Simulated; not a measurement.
# Moving the knobs of a GW run on YF3 (Pnma)

Aim: change settings of a G0W0 run on YF3 (Pnma) and see what moves.

Calculated with an electronic-structure code; G0W0 on PBE, plane waves, PAW.

## (1) Set-up

The structure is orthorhombic, space group Pnma (No. 62). Conventional cell: a = 6.354 Å, b = 6.854 Å, c = 4.395 Å, α = 90.00°, β = 90.00°, γ = 90.00°. Nearest to Y lie 9 F at 2.28 to 2.54 Å. Nearest to F lie 3 Y at 2.28 to 2.54 Å. Nearest to F lie 3 Y at 2.28 to 2.31 Å. Farther neighbours and most contacts between anions are not listed.

Structure file:

```xyz
16
Lattice="6.3537 0.0000 0.0000 0.0000 6.8545 0.0000 0.0000 0.0000 4.3953" Properties=species:S:1:pos:R:3 pbc="T T T"
Y     2.3337    1.7136    0.2598
Y     0.8431    5.1409    2.4574
Y     5.5106    1.7136    1.9379
Y     4.0200    5.1409    4.1355
F     3.3211    1.7136    2.5976
F     6.2095    5.1409    0.4000
F     0.1442    1.7136    3.9953
F     3.0326    5.1409    1.7977
F     1.0496    0.4407    1.6504
F     2.1272    6.4138    3.8481
F     4.2265    2.9865    0.5472
F     5.3041    3.8680    2.7449
F     5.3041    6.4138    2.7449
F     4.2265    0.4407    0.5472
F     2.1272    3.8680    3.8481
F     1.0496    2.9865    1.6504
```

The cell and positions come from the Crystallography Open Database and are kept as given unless a step says otherwise. The default PAW set here is soft_2. Its files were made with PBE.

## (2) The base run: 2×2×4 mesh, 282 empty bands, screening to 75 eV

Now the one-shot GW correction: screening in the RPA, then the self-energy of the levels asked for.

Contents of input.yaml:

```yaml
crystal:
  lattice:
    - [6.3537, 0.0, 0.0]
    - [0.0, 6.8545, 0.0]
    - [0.0, 0.0, 4.3953]
  atoms:
    - { symbol: "Y", position: [0.3673, 0.25, 0.0591] }
    - { symbol: "Y", position: [0.1327, 0.75, 0.5591] }
    - { symbol: "Y", position: [0.8673, 0.25, 0.4409] }
    - { symbol: "Y", position: [0.6327, 0.75, 0.9409] }
    - { symbol: F, position: [0.5227, 0.25, 0.591] }
    - { symbol: F, position: [0.9773, 0.75, 0.091] }
    - { symbol: F, position: [0.0227, 0.25, 0.909] }
    - { symbol: F, position: [0.4773, 0.75, 0.409] }
    - { symbol: F, position: [0.1652, 0.0643, 0.3755] }
    - { symbol: F, position: [0.3348, 0.9357, 0.8755] }
    - { symbol: F, position: [0.6652, 0.4357, 0.1245] }
    - { symbol: F, position: [0.8348, 0.5643, 0.6245] }
    - { symbol: F, position: [0.8348, 0.9357, 0.6245] }
    - { symbol: F, position: [0.6652, 0.0643, 0.1245] }
    - { symbol: F, position: [0.3348, 0.5643, 0.8755] }
    - { symbol: F, position: [0.1652, 0.4357, 0.3755] }
kpoints:
  mp_grid: { grid: [2, 2, 4] }
hamiltonian:
  xc: pbe
scf:
  occupations: { method: fixed }
gw:
  n_empty_bands: 282
  ecut_chi: 75.0
  qp_bands: [v4, c4]
  qp_kpoints: band_edges
  screening: { model: contour_deformation }
```

Run with:

```sh
$ dft run input.yaml --threads 3 --pin off --max-ram 64512MiB --backend cuda --events-out ev --progress --plain --runs-dir out --devices 1 --max-vram 24GiB  # rebuilt from the run's record
```

Numbers of over 12 decimals in the logs are rounded to 6 here.

Log:

```text
GPUs: using 1 of 1 available (devices: 1).
Engine: dft, x86_64-unknown-linux-gnu
Pseudopotentials: kind: paw
Pseudopotential: Y, paw, valence charge 11, recommended cutoff 420 eV (normal), Y.paw
Pseudopotential: F, paw, valence charge 7, recommended cutoff 420 eV (normal), F.paw
Functional definition: PBE
  parameter kappa = 0.804
  parameter beta = 0.066725
  exchange = pbe_x(kappa = kappa, mu = beta*pi^2/3)
  correlation = pbe_c(beta = beta)
device memory: the entry about to start is reckoned to put 3.8 GiB on a device that reports 62.0 GiB free (of which the cap on the GPU budget leaves the run 24.0 GiB)
GPU FFT provider: cuFFT
GPU libraries: cuBLAS 13.8.2, cuFFT 12.4.0, cuSOLVER 12.3.4
Crystal: 16 atoms, lattice volume = 191.422 Å³
Basis set: ecut = 420 eV, 3753 PW (Γ)
Bands: 80, of which v1, the nominal top of the filled ones, is band 64 counted from 1 (63 counted from 0)
Symmetry: 8 space group operations
Space group: Pnma (ITA 62), of the structure as read, at distance tolerance 5.8e-5 Å
k-points: 12 of 16
Non-local potential: Y, projectors of the file, l = 0: 3, l = 1: 2, l = 2: 2, l = 3: 1
Non-local potential: F, projectors of the file, l = 0: 2, l = 1: 2, l = 2: 1
PAW form: soft (Blöchl's): semilocal exchange-correlation on the pseudo side does not see the compensation charge
PAW one-centre angular grid: Y, 590 points (default); XC on 64 Gauss nodes
PAW one-centre angular grid: F, 110 points (default); XC on 64 Gauss nodes
Initial density: superposition of atomic densities (neutral atoms: chi_scale 0, normalization atom), corrected by the library's trained network
Initial wavefunctions: pseudopotential atomic-orbital guess
GPU buffer pool allocated for 64800 grid points (all kernels)
GPU transforms: local potential and band sums: pruned to the plane-wave sphere, on 45×45×30
Functional: x = pbe(κ = 0.804, μ = 0.219515), c = pbe(β = 0.066725)
SCF iter   1: F=—  HF=-25127.443536 eV  |F-HF|=—  |Δ(HF+E_count)|=         —  Δρ=1.39e-3  dr2=9.56e-4  ethr=1.77e-3  ⟨swp⟩=4.8  Hψ=3106  notcnv=0  defer=157
preconditioner: auto → Resta (q_TF=auto, 2.551 Å⁻¹)  ε∞=3.8  [insulator: Δε(μ)=7.888 eV  Ē_g=17.708 eV  n_scr=54 (ndim 8)  ℏωp=29.4 eV  f_vac=0.033  ε∞_Penn≈3.8]
SCF iter   2: F=—  HF=-25127.447917 eV  |F-HF|=—  |Δ(HF+E_count)|=   4.38e-3  Δρ=7.72e-4  dr2=3.22e-4  ethr=7.47e-7  ⟨swp⟩=2.4  Hψ=1986  notcnv=0  defer=162
SCF iter   3: F=—  HF=-25127.449346 eV  |F-HF|=—  |Δ(HF+E_count)|=   1.43e-3  Δρ=1.44e-4  dr2=2.54e-5  ethr=2.52e-7  ⟨swp⟩=2.0  Hψ=1644  notcnv=0  defer=162
SCF iter   4: F=—  HF=-25127.449349 eV  |F-HF|=—  |Δ(HF+E_count)|=   3.48e-6  Δρ=5.24e-5  dr2=3.74e-6  ethr=1.99e-8  ⟨swp⟩=2.0  Hψ=1486  notcnv=0  defer=114
[...]
NSCF: frozen V_eff on 12 k-points
G₀W₀ screening: q 1/12
[... further progress lines ...]
SCF converged after 6 iterations
Free energy (F): -25127.449351 eV
Harris-Foulkes:  -25127.449351 eV  (|F-HF|=1.33e-8)
Internal energy: -25127.449351 eV  (E = F + TS)
E sigma→0 (E₀):  -25127.449351 eV
Fermi energy:    5.538517 eV
--- Per-component energies (eV) ---
  E_band       = -644.842654
  E_kinetic    = 3709.367052
  E_local      = -8228.667015  (includes V_loc(G=0)·N_el)
  E_nonlocal   = 1078.086077
  E_hartree    = 2919.810597
  E_xc         = -1660.513792
  E_vxc        = -2036.183911  (∫ρ·V_xc dr)
  E_paw        = -13709.027469  (= ΣΔE_a)
  E_vpaw       = -1007.089289  (= ΣTr[D̂ρ^β])
  E_aug_tail   = 0.025105  (compensation charges beyond the density's cutoff)
  E_ewald      = -9236.529907
  E_smearing   = -0.000000  (= −TS)
  E_closure    = 0.000000  (closes the sum)
  Σ components = -25127.449351   (vs F -25127.449351, Δ=0.00e0)
--- Band table (eV; the first three rows and the last of 12) ---
  k-point 0: bands = [... 60 lower, 5.3843, 5.4352, 5.4455, 5.4815, 13.4820, 13.7727, 13.8203, 13.9275, ... 12 higher]
  k-point 1: bands = [... 60 lower, 5.1796, 5.2794, 5.4843, 5.4945, 13.5713, 13.7614, 13.8202, 13.9170, ... 12 higher]
  k-point 2: bands = [... 60 lower, 5.1188, 5.1188, 5.5385, 5.5385, 13.4309, 13.4309, 13.8681, 13.8681, ... 12 higher]
  k-point 11: bands = [... 60 lower, 5.3248, 5.3248, 5.3248, 5.3248, 13.7585, 13.7585, 13.7585, 13.7585, ... 12 higher]
--- G₀W₀: contour deformation, 5 samples at zero and on the imaginary axis and 0 off it, 16 q-points, 282 empty bands' worth ---
  eigenvalues of the whole cell's RPA ε∞ on this k-mesh (on a slab, of 1 + 4πα/V) = 2.5506, 2.6098, 2.6858; static W/v taken at q = 0 is 0.380584
  bands read: the sum over 346 bands ends inside a degenerate multiplet in 3 slots, whose members it reads at an even weight; the widest, k=9: bands 345 to 348 (counted from 1) at 2/4 each
  gw.qp_kpoints: band_edges: 12 of 12 stored k-points solved, in 1 pass; an edge of the gap read off the rows below is read off those points alone
    ik  band        ε_KS         Σx   Σc(E_QP)       V_xc       Z   E_QP_lin       E_QP  E_QP is
     0    61      5.3843   -32.1103     6.1286   -24.1154  0.7898     3.4797     3.5179  root
     0    62      5.4352   -32.3057     6.0038   -24.5206  0.7930     3.6209     3.6541  root
     0    63      5.4455   -32.3550     6.1462   -24.3618  0.7915     3.5621     3.5985  root
     0    64      5.4815   -32.3282     5.9489   -24.6325  0.7947     3.7039     3.7348  root
     0    65     13.4820    -8.1495    -4.0884   -13.7670  0.8622    15.0262    15.0111  root
     0    66     13.7727    -9.5689    -4.3393   -15.9314  0.8514    15.8266    15.7958  root
     0    67     13.8203   -10.5533    -4.2269   -16.8465  0.8516    15.9171    15.8865  root
     0    68     13.9275   -10.8478    -4.1822   -17.1152  0.8468    16.0458    16.0127  root
[...]
11    65     13.7585   -10.0171    -4.3190   -16.3905  0.8490    15.8450    15.8128  root
    11    66     13.7585   -10.0171    -4.3190   -16.3905  0.8490    15.8450    15.8128  root
    11    67     13.7585   -10.0171    -4.3190   -16.3905  0.8490    15.8450    15.8128  root
    11    68     13.7585   -10.0171    -4.3190   -16.3905  0.8490    15.8450    15.8128  root
```

Wall time 11 s (1 × NVIDIA H100 80GB HBM3 (shared by 3 runs) with 3 threads of AMD EPYC 7R13 (Zen 3), shared host); peak memory 1.5 GiB.

Reading the cycles: dr2 is the Hartree energy of the density residual (eV), the measure of convergence; HF is the Harris–Foulkes estimate of the energy, which meets the free energy F at convergence.

This step gave:

* bands summed: 346
* RPA ε∞ on this mesh (eigenvalues): 2.551, 2.610, 2.686
* plane waves in the screening matrix: 291
* q-points in the mesh: 16
* G0W0 gap on the mesh: 11.28 eV
* k of the valence top: 0, 0, 0
* k of the conduction bottom: 0, 0, 0
* starting gap on the mesh: 7.892 eV
* Z at the valence top: 0.7947
* Z at the conduction bottom: 0.8622
* least direct G0W0 gap on the computed points: 11.28 eV

The gap on the mesh goes from 7.89 eV to 11.28 eV, a correction of +3.38 eV, though a band edge has moved to another state.

## (3) Variant: wavefunction cutoff

Changes to input.yaml since step 2:

```diff
@@ -23,3 +23,3 @@
 kpoints:
-  mp_grid: { grid: [2, 2, 4] }
+  mp_grid: { grid: [2, 2, 2] }
 hamiltonian:
@@ -29,4 +29,4 @@
 gw:
-  n_empty_bands: 282
-  ecut_chi: 75.0
+  n_empty_bands: 434
+  ecut_chi: 100
   qp_bands: [v4, c4]
@@ -34 +34,3 @@
   screening: { model: contour_deformation }
+basis:
+  ecutwfc: 700
```

Log:

```text
GPUs: using 1 of 1 available (devices: 1).
[...]
GPU FFT provider: cuFFT
GPU libraries: cuBLAS 13.8.2, cuFFT 12.4.0, cuSOLVER 12.3.4
Crystal: 16 atoms, lattice volume = 191.422 Å³
Basis set: ecut = 700 eV, 8073 PW (Γ)
Bands: 80, of which v1, the nominal top of the filled ones, is band 64 counted from 1 (63 counted from 0)
Symmetry: 8 space group operations
[...]
k-points: 8
[...]
GPU buffer pool allocated for 144000 grid points (all kernels)
[...]
SCF iter   1: F=—  HF=-25127.508636 eV  |F-HF|=—  |Δ(HF+E_count)|=         —  Δρ=1.43e-3  dr2=9.67e-4  ethr=1.77e-3  ⟨swp⟩=5.0  Hψ=2048  notcnv=0  defer=105
[...]
SCF iter   7: F=-25127.516198 eV  HF=-25127.516198 eV  |F-HF|=8.25e-9  |Δ(HF+E_count)|=   2.05e-8  Δρ=4.75e-6  dr2=2.95e-8  ethr=7.81e-11  ⟨swp⟩=3.0  Hψ=1328  notcnv=0
SCF 1 converged in 7 iterations: F = -25127.516198 eV  dr2 = 2.95e-8
[...]
NSCF: frozen V_eff on 8 k-points
[...]
G₀W₀ screening: q 1/8
[... further progress lines ...]
SCF converged after 7 iterations
Free energy (F): -25127.516198 eV
[...]
Internal energy: -25127.516198 eV  (E = F + TS)
E sigma→0 (E₀):  -25127.516198 eV
Fermi energy:    5.538425 eV
[...]
--- Band table (eV; the first three rows and the last of 8) ---
  k-point 0: bands = [... 60 lower, 5.3839, 5.4351, 5.4463, 5.4825, 13.4811, 13.7728, 13.8203, 13.9275, ... 12 higher]
  k-point 1: bands = [... 60 lower, 5.1195, 5.1195, 5.5384, 5.5384, 13.4310, 13.4310, 13.8683, 13.8683, ... 12 higher]
  k-point 2: bands = [... 60 lower, 5.2961, 5.2961, 5.3773, 5.3773, 13.6680, 13.6680, 13.8661, 13.8661, ... 12 higher]
  k-point 7: bands = [... 60 lower, 5.3249, 5.3249, 5.3249, 5.3249, 13.7587, 13.7587, 13.7587, 13.7587, ... 12 higher]
[...]
0    61      5.3839   -32.1192     6.1291   -24.1178  0.7869     3.4735     3.5116  root
     0    62      5.4351   -32.3071     5.9892   -24.5235  0.7901     3.6075     3.6407  root
     0    63      5.4463   -32.3771     6.1627   -24.3635  0.7883     3.5591     3.5954  root
     0    64      5.4825   -32.3845     5.9750   -24.6325  0.7910     3.6737     3.7056  root
     0    65     13.4811    -8.1226    -4.2004   -13.7642  0.8604    14.9357    14.9223  root
     0    66     13.7728    -9.5648    -4.4776   -15.9306  0.8498    15.6875    15.6610  root
     0    67     13.8203   -10.5304    -4.3819   -16.8455  0.8493    15.7803    15.7535  root
     0    68     13.9275   -10.8262    -4.3282   -17.1148  0.8446    15.9169    15.8879  root
[...]
7    65     13.7587    -9.9874    -4.4750   -16.3899  0.8469    15.7144    15.6861  root
     7    66     13.7587    -9.9874    -4.4750   -16.3899  0.8469    15.7144    15.6861  root
     7    67     13.7587    -9.9874    -4.4750   -16.3899  0.8469    15.7144    15.6861  root
     7    68     13.7587    -9.9874    -4.4750   -16.3899  0.8469    15.7144    15.6861  root
```

Run time: 17 s. Hardware: 1 × NVIDIA H100 80GB HBM3 (shared by 3 runs) with 3 threads; peak memory 2 GiB.

The G0W0 gap on the mesh is 11.217 eV.

Against the base:

```csv
setting,base,variant
mesh,2×2×4,2×2×2
empty bands,282,434
screening cutoff (eV),75.0,100
typed cutoff,-,700
```

```csv
quantity,variant,base
starting gap on the mesh,7.893,7.892
G0W0 gap on the mesh,11.217,11.276
least direct G0W0 gap on the computed points,11.217,11.276
Z at the valence top,0.791,0.795
Z at the conduction bottom,0.860,0.862
```

## (4) What came out

| Property | Result |
| --- | --- |
| base | 11.28 eV, 11 s |
| wavefunction cutoff | 11.22 eV, 17 s |

Wavefunction cutoff: the gap moves by −0.06 eV (the plane-wave cutoff goes from 420 to 700 eV). The variant differs from the base in mesh, empty bands, screening cutoff and typed cutoff together, so the change can't be laid to one of them. All runs here use a coarse mesh and modest cutoffs; they test settings and are not final values. The 2×2×4 mesh is coarse for this cell (its supercell is 13 Å along the shortest edge). The RPA ε∞ on it, from the PBE start, is 2.55, 2.61 and 2.69; such meshes misread the long-range screening, most where the gap is narrow. The many-body steps are scalar-relativistic: spin-orbit coupling is not in them.

[Paths, hosts, dates, memory and timing lines, banners, echoed tables and standing remarks are left out of the program output.]

[Logs are printed without paths, hosts, clocks, repeated set-up lines and the standing remarks that a program may print on its own settings, such as how far it seeks lower states.]

[Runs of the session that timed out or met a known fault of the program may be left out.]

[Cells called generated may have been cut or substituted from an entry of the Crystallography Open Database or the Materials Project.]

[Hosts, paths, dates, database ids (printed as entryN), source tags and the programs' standing remarks are cut or masked in the printed files.]
